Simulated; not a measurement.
# V_P in BP (F-43m), charge +3, part 2 of 2

How does the lattice of BP (F-43m) respond to V_P at charge +3, and which states lie at the filling edge? The model is a cell of 54 host atoms with 1 P taken out.

Plane-wave PAW DFT, r2SCAN; relaxation and single points of a defect supercell at fixed charge in a uniform background.

So far: The starting structure; Relaxing the atoms, r2SCAN.

**3. Single point on the relaxed structure**

Level of this step: plane-wave PAW DFT, r2SCAN; single point of a charged defect supercell on the structure relaxed with r2SCAN; PAW set soft_1.

This run also reports how far each state near the gap is spread.

qp3.point/input.yaml reads:

```yaml
crystal:
  checkpoint: "../qp3.relax.run"
  host: checkpoint
total_charge: 3
basis:
  ecutwfc: 500
  xc_grid: 2
hamiltonian:
  xc: r2scan
  pseudopotentials: { kind: paw, paw: { folder: soft_1 } }
kpoints:
  mp_grid: { grid: [2, 2, 2], shift: [0.5, 0.5, 0.5] }
scf:
  occupations: { method: fixed }
  max_iter: 60
output:
  forces: true
  eigenvalues: true
  charged_corrections:
    epsilon: 9.31
    static_epsilon: 9.42
    defect_position: [0.25, 0.583333, 0.583333]
  eigenstates: { localisation: true }
  populations: true
  band_densities: [{ bands: [v1, v1] }, { bands: [c1, c1] }]
  write_density: true
  write_potential: true
  volumetric_format: npy
checkpoint:
  read: "../qp3.relax.run"
  write: "../qp3.point.run"
  compress: false
  write_wavefunctions: false
  write_every: 100000
```

Run with:

```console
dft run input.yaml --threads 4 --pin off --max-ram 7536MiB --backend cpu --events-out ev --progress --plain --runs-dir out
```

Numbers of over 12 decimals in the logs are rounded to 6 here.

Output:

```text
[...]
crystal.checkpoint: the structure is that of <dir>, a `relax` run, at its step 16: its result, under r2scan at a charge of 3 e; 53 atoms read, 0 with a starting moment; crystal.structure_sha256 for this input is
[...]
Crystal: 53 atoms, lattice volume = 602.196 Å³
Basis set: ecut = 500 eV, 15353 PW (Γ), exchange–correlation on 144×144×144 points (8 copies of the dense FFT grid, shifted against one another)
Bands: 157, of which v1, the nominal top of the filled ones, is band 104 counted from 1 (103 counted from 0)
Symmetry: 1 space group operations
[...]
k-points: 4 of 8 (time reversal used)
[...]
SCF iter   1: F=—  HF=-24013.193018 eV  |F-HF|=—  |Δ(HF+E_count)|=         —  Δρ=1.46e-6  dr2=7.45e-9  dr2_τ=6.93e-11  ethr=1.13e-11  ⟨swp⟩=3.0  Hψ=1463  notcnv=0
[...]
SCF iter   2: F=-24013.193018 eV  HF=-24013.193018 eV  |F-HF|=1.57e-9  |Δ(HF+E_count)|=   2.58e-9  Δρ=9.04e-7  dr2=2.87e-9  dr2_τ=2.63e-11  ethr=3.58e-12  ⟨swp⟩=8.0  Hψ=2899  notcnv=0
SCF 1 converged in 2 iterations: F = -24013.193018 eV  dr2 = 2.87e-9
[...]
SCF converged after 2 iterations
Free energy (F): -24013.193018 eV
[...]
Internal energy: -24013.193018 eV  (E = F + TS)
E sigma→0 (E₀):  -24013.193018 eV
Fermi energy:    8.968003 eV
[...]
--- Forces (eV/Å), atoms counted from 1 ---
  atom   1  B     -0.00089252    -0.00044117     0.00112889
  atom   2  P      0.00056216     0.00000195    -0.00095365
  [... 3 atoms left out ...]
  atom   6  P      0.00079045     0.00053591    -0.00003001
  [... 4 atoms left out ...]
  atom  11  P      0.00250002     0.00208310     0.00036701
  [... 1 atom left out ...]
  atom  13  P     -0.00014947    -0.00101425     0.00000278
  [... 1 atom left out ...]
  atom  15  P      0.00001583    -0.00048967    -0.00099806
  atom  16  B      0.00027564    -0.00097734     0.00013615
  [... 10 atoms left out ...]
  atom  27  P     -0.00035082    -0.00131371    -0.00181479
  atom  28  B     -0.00140520     0.00055356     0.00060734
  [... 3 atoms left out ...]
  atom  32  B     -0.00096165    -0.00030074     0.00007885
  [... 1 atom left out ...]
  atom  34  B     -0.00129502     0.00002080     0.00235303
  [... 12 atoms left out ...]
  atom  47  P      0.00075725     0.00072155     0.00005864
  [... 6 atoms left out ...]
  max |Σ_I F_I| component: 3.78e-4 eV/Å
--- Charged-cell corrections in eV (Makov–Payne, q = +3.000 e, ε = 9.310 of the electrons, 9.420 with the ions) ---
[...]
E_corr1          = +2.380537  (monopole, q²α_M/2εL)
  F Makov-Payne    = n/a  (the rows are of the electrons' constant alone; dft place-levels tells what screens the charge)
[...]
--- Band table (eV) ---
[...]
[... further k-points left out ...]
--- Löwdin populations: 53 sites ---
  site symbol       q [e]
     0      B      3.6331
     1      P      4.2170
  [... 3 atoms left out ...]
     5      P      4.2147
  [... 4 atoms left out ...]
    10      P      4.2154
  [... 1 atom left out ...]
    12      P      4.2147
  [... 1 atom left out ...]
    14      P      4.2153
    15      B      3.3255
  [... 10 atoms left out ...]
    26      P      4.2140
    27      B      3.3300
  [... 3 atoms left out ...]
    31      B      3.3301
  [... 1 atom left out ...]
    33      B      3.3197
  [... 12 atoms left out ...]
    46      P      4.2155
  [... 6 atoms left out ...]
  spilling = 0.008673 (of n_electrons = 208.000000)
--- Band densities, each state counted as filled ---
  window                                       electrons  max residual (eV)  cut levels
  bands: [v1, v1]                               2.000000             1.7e-9           0
  bands: [c1, c1]                               2.000000             1.5e-5           0
```

Run time: 24 s. Hardware: 4 threads of Arm Neoverse V2, shared host; peak memory 2.4 GiB.

From eigenstates.tsv, first k-point; energies on the run's zero. The participation number counts the atoms that a state is spread over, of 53; bands count from 0.

| spin | band | energy (eV) | occupation | participation | largest share on | share |
| --- | --- | --- | --- | --- | --- | --- |
| both | 98 | 7.943 | 2.00 | 44.4 | B40 | 0.03 |
| both | 99 | 8.146 | 2.00 | 47.3 | B1 | 0.03 |
| both | 100 | 8.192 | 2.00 | 47.4 | B26 | 0.04 |
| both | 101 | 8.254 | 2.00 | 45.7 | B9 | 0.04 |
| both | 102 | 8.389 | 2.00 | 12.5 | B34 | 0.14 |
| both | 103 | 8.968 | 2.00 | 44.7 | B9 | 0.04 |
| both | 104 | 9.039 | 0.00 | 44.2 | B9 | 0.04 |
| both | 105 | 10.633 | 0.00 | 7.3 | B34 | 0.35 |
| both | 106 | 11.059 | 0.00 | 11.1 | B32 | 0.20 |
| both | 107 | 11.064 | 0.00 | 11.3 | B16 | 0.26 |
| both | 108 | 11.516 | 0.00 | 45.6 | B16 | 0.06 |

Under r2SCAN at the first k-point of a 2×2×2 shifted mesh, the highest filled state is spread over 45 of 53 atoms, and the lowest empty one, 0.07 eV above it, is spread over 44 of 53 atoms.

Valence electrons by atom (Löwdin), nearest atoms first, with the excess over far atoms of the same element, which can also hold differences between inequivalent host sites (the log counts sites from 0):

| atom | distance from the centre (Å) | electrons | excess |
| --- | --- | --- | --- |
| B34 | 2.24 | 3.320 | -0.287 |
| B28 | 2.24 | 3.330 | -0.277 |
| B32 | 2.24 | 3.330 | -0.277 |
| B16 | 2.24 | 3.325 | -0.281 |
| P11 | 3.16 | 4.215 | 0.001 |
| P15 | 3.16 | 4.215 | 0.001 |
| P6 | 3.16 | 4.215 | 0.001 |
| P13 | 3.16 | 4.215 | 0.001 |

Smooth density of the highest filled band in the ac plane at fractional y = 0.583, through the centre, with atoms of P within 0.45 Å of it.

Ten steps, logarithmic in the rise over the least value, from '_' (0.00 × 1e-2 Å⁻³) to '@' (1.60 × 1e-2 Å⁻³), each cell a mean:
```
++**##%%%%##==------++##%%%%##++==----++####%%##==::--
::==++##%%##==--==----++**####==::------++**####==::--
==::::==++++==++**++--::==++++++****++--::==++++++++++
##==::..::--++######++::..--==##%%@@##++::..--==**##%%
%%**==....::==**%%##**==::..==**%%@@%%##==::::==**%%%%
%%##++--::::--++######++--::::==##%%%%##++--::--++##%%
####++==::..::--++**##**++==----++##%%%%**++======++##
++**++==::......::==++******++==----++####******++====
--====--::..______::--++**##**++==::..==**######++==--
------::..________..::--++**++--::::....==++****==::--
++--::..__________....::::--==++****==....--====++****
%%++--..____..::::::::....::++##@@@@##++::..::++##@@@@
@@##++::....::--======--::..==##@@@@@@##==::::==##@@@@
@@%%**==::::--==++****++==::::++%%@@@@%%**==::::++##@@
@@@@%%##++====++++######**++----**%%@@@@##**++--::++%%
##@@@@%%%%**++++++**##%%%%##**==--++##%%%%%%##**--::==
--**%%%%@@##++==----**##%%%%##++::--++**%%%%%%##++--..
..--**##%%##==--==--==**######==..::::==**######==::--
==::::==++++==++**++====++++++++++++==::--==++++++****
##++::::--==++##%%##++==--==++**##%%**==::::--++##%%@@
@@##++::..--++##%%##**==::::==**##%%##++--::::==##%%@@
@@%%**==::..--++####**++--::::==**####**==--::--**%%@@
@@@@##**++--..--++####****++----==**####**++==--==**%%
%%%%%%%%##++--::::++####%%##**++====**########++====**
```
Columns run along a (9.5 Å), rows up along c (9.5 Å). Atoms in or near the plane, at fractional coordinates: P at (0.25, 0.25), P at (0.25, 0.92), P at (0.59, 0.25), P at (0.59, 0.58), P at (0.58, 0.92), P at (0.92, 0.25), P at (0.92, 0.58), P at (0.92, 0.92).

Smooth density of the lowest empty band in the ac plane at fractional y = 0.583, through the centre, with atoms of P within 0.45 Å of it.

Ten steps, logarithmic in the rise over the least value, from '0' (0.01 × 1e-2 Å⁻³) to '9' (4.18 × 1e-2 Å⁻³), each cell a mean:
```
466765577665665223356777423
345565345444454202334566312
222344234432232123322344433
433334444654310134321235544
555555664466531134321245554
777666787546653134322245554
888777889964664345554445545
899887889997566456776655545
789888888998655457777766435
678887788888754247776676325
566777778877653224665555324
344567788776643243333333344
312356788876542244311110134
431145789987641245432110024
554335678998642135554421013
466654567887653234566553102
246665444555554223456665200
023555224455554212334554200
101234444555555345432232112
200024666545544467752100133
200024566533332367764200123
221124567642211246765421023
454335677654321135666653123
566655677765553223567776323
```
Columns run along a (9.5 Å), rows up along c (9.5 Å). Atoms in or near the plane, at fractional coordinates: P at (0.25, 0.25), P at (0.25, 0.92), P at (0.59, 0.25), P at (0.59, 0.58), P at (0.58, 0.92), P at (0.92, 0.25), P at (0.92, 0.58), P at (0.92, 0.92).

Electrostatic potential energy in the ac plane at fractional y = 0.583, through the centre, with atoms of P within 0.45 Å of it. With pseudopotentials it is smooth inside the atoms' cores, unlike the true potential.

Ten even steps from '0' (-40 eV) to '9' (13 eV), each cell a mean:
```
888840026888850026888850015
689850001789860001789860001
489983000589983000489984000
589998522589998522589998522
889999887789999877789999877
899999998889999998889999988
789999999878888998678988887
889999999888875678768875678
889999999998851026888851026
799999999999860001789850001
489999999999983000489983000
589999999999998421489998411
789999999999999876789999876
889999999999999998889999998
678988999889988888678988998
768864578878874578768875578
888840026878850015888850026
789850001788861001689860001
489983000589984000489983000
589998422589998522589998522
789999877889999887789999877
889999998889999998889999998
678988888678988988678988888
768864578767865578768864578
```
Columns run along a (9.5 Å; values clipped at the 3rd and 97th percentile), rows up along c (9.5 Å). Atoms in or near the plane, at fractional coordinates: P at (0.25, 0.25), P at (0.25, 0.92), P at (0.59, 0.25), P at (0.59, 0.58), P at (0.58, 0.92), P at (0.92, 0.25), P at (0.92, 0.58), P at (0.92, 0.92).

**4. What came out**

* charge: +3
* total moment: none, the run has no spin polarisation
* energy gained in the first finished relaxation of this state as set up: 2.18 eV, from the randomly displaced start
* largest displacement from the ideal sites: 0.31 Å
* atoms nearest to the centre: B 2.24, B 2.24, B 2.24, B 2.24, P 3.16, P 3.16, P 3.16, P 3.16, P 3.16, P 3.16, P 3.16, P 3.17, P 3.17, P 3.17 Å
* highest filled state at the first k-point: spread over 45 of 53 atoms
* lowest empty state at the first k-point: 0.07 eV above it, spread over 44 of 53 atoms

What this shows: At charge +3 the cell relaxes by 2.18 eV from its start (a figure that depends in part on that start) in its first finished relaxation; after the last one (r2SCAN) atoms stand up to 0.31 Å from the ideal sites; at the first k-point the highest filled state is spread over 45 of 53 atoms and the lowest empty one lies 0.07 eV above it. The energy fell by 2.178 eV from the randomly displaced start; against the sites as typed, B34 ends farthest off, by 0.31 Å, once the mean shift is taken out. What this leaves open: r2SCAN makes the gap too small and tends to spread out bound carriers.

[Logs are printed without paths, hosts, clocks, repeated set-up lines and the standing remarks that a program may print on its own settings, such as how far it seeks lower states.]

[Hosts, paths, dates, database ids (printed as entryN), source tags and the programs' standing remarks are cut or masked in the printed files.]

[A defect's name tells the site on which it was built; relaxed atoms can leave that site.]

[For some hosts the program warned that the k-mesh of the response run may be too coarse for force constants and the static dielectric constant; such warnings are not shown here.]
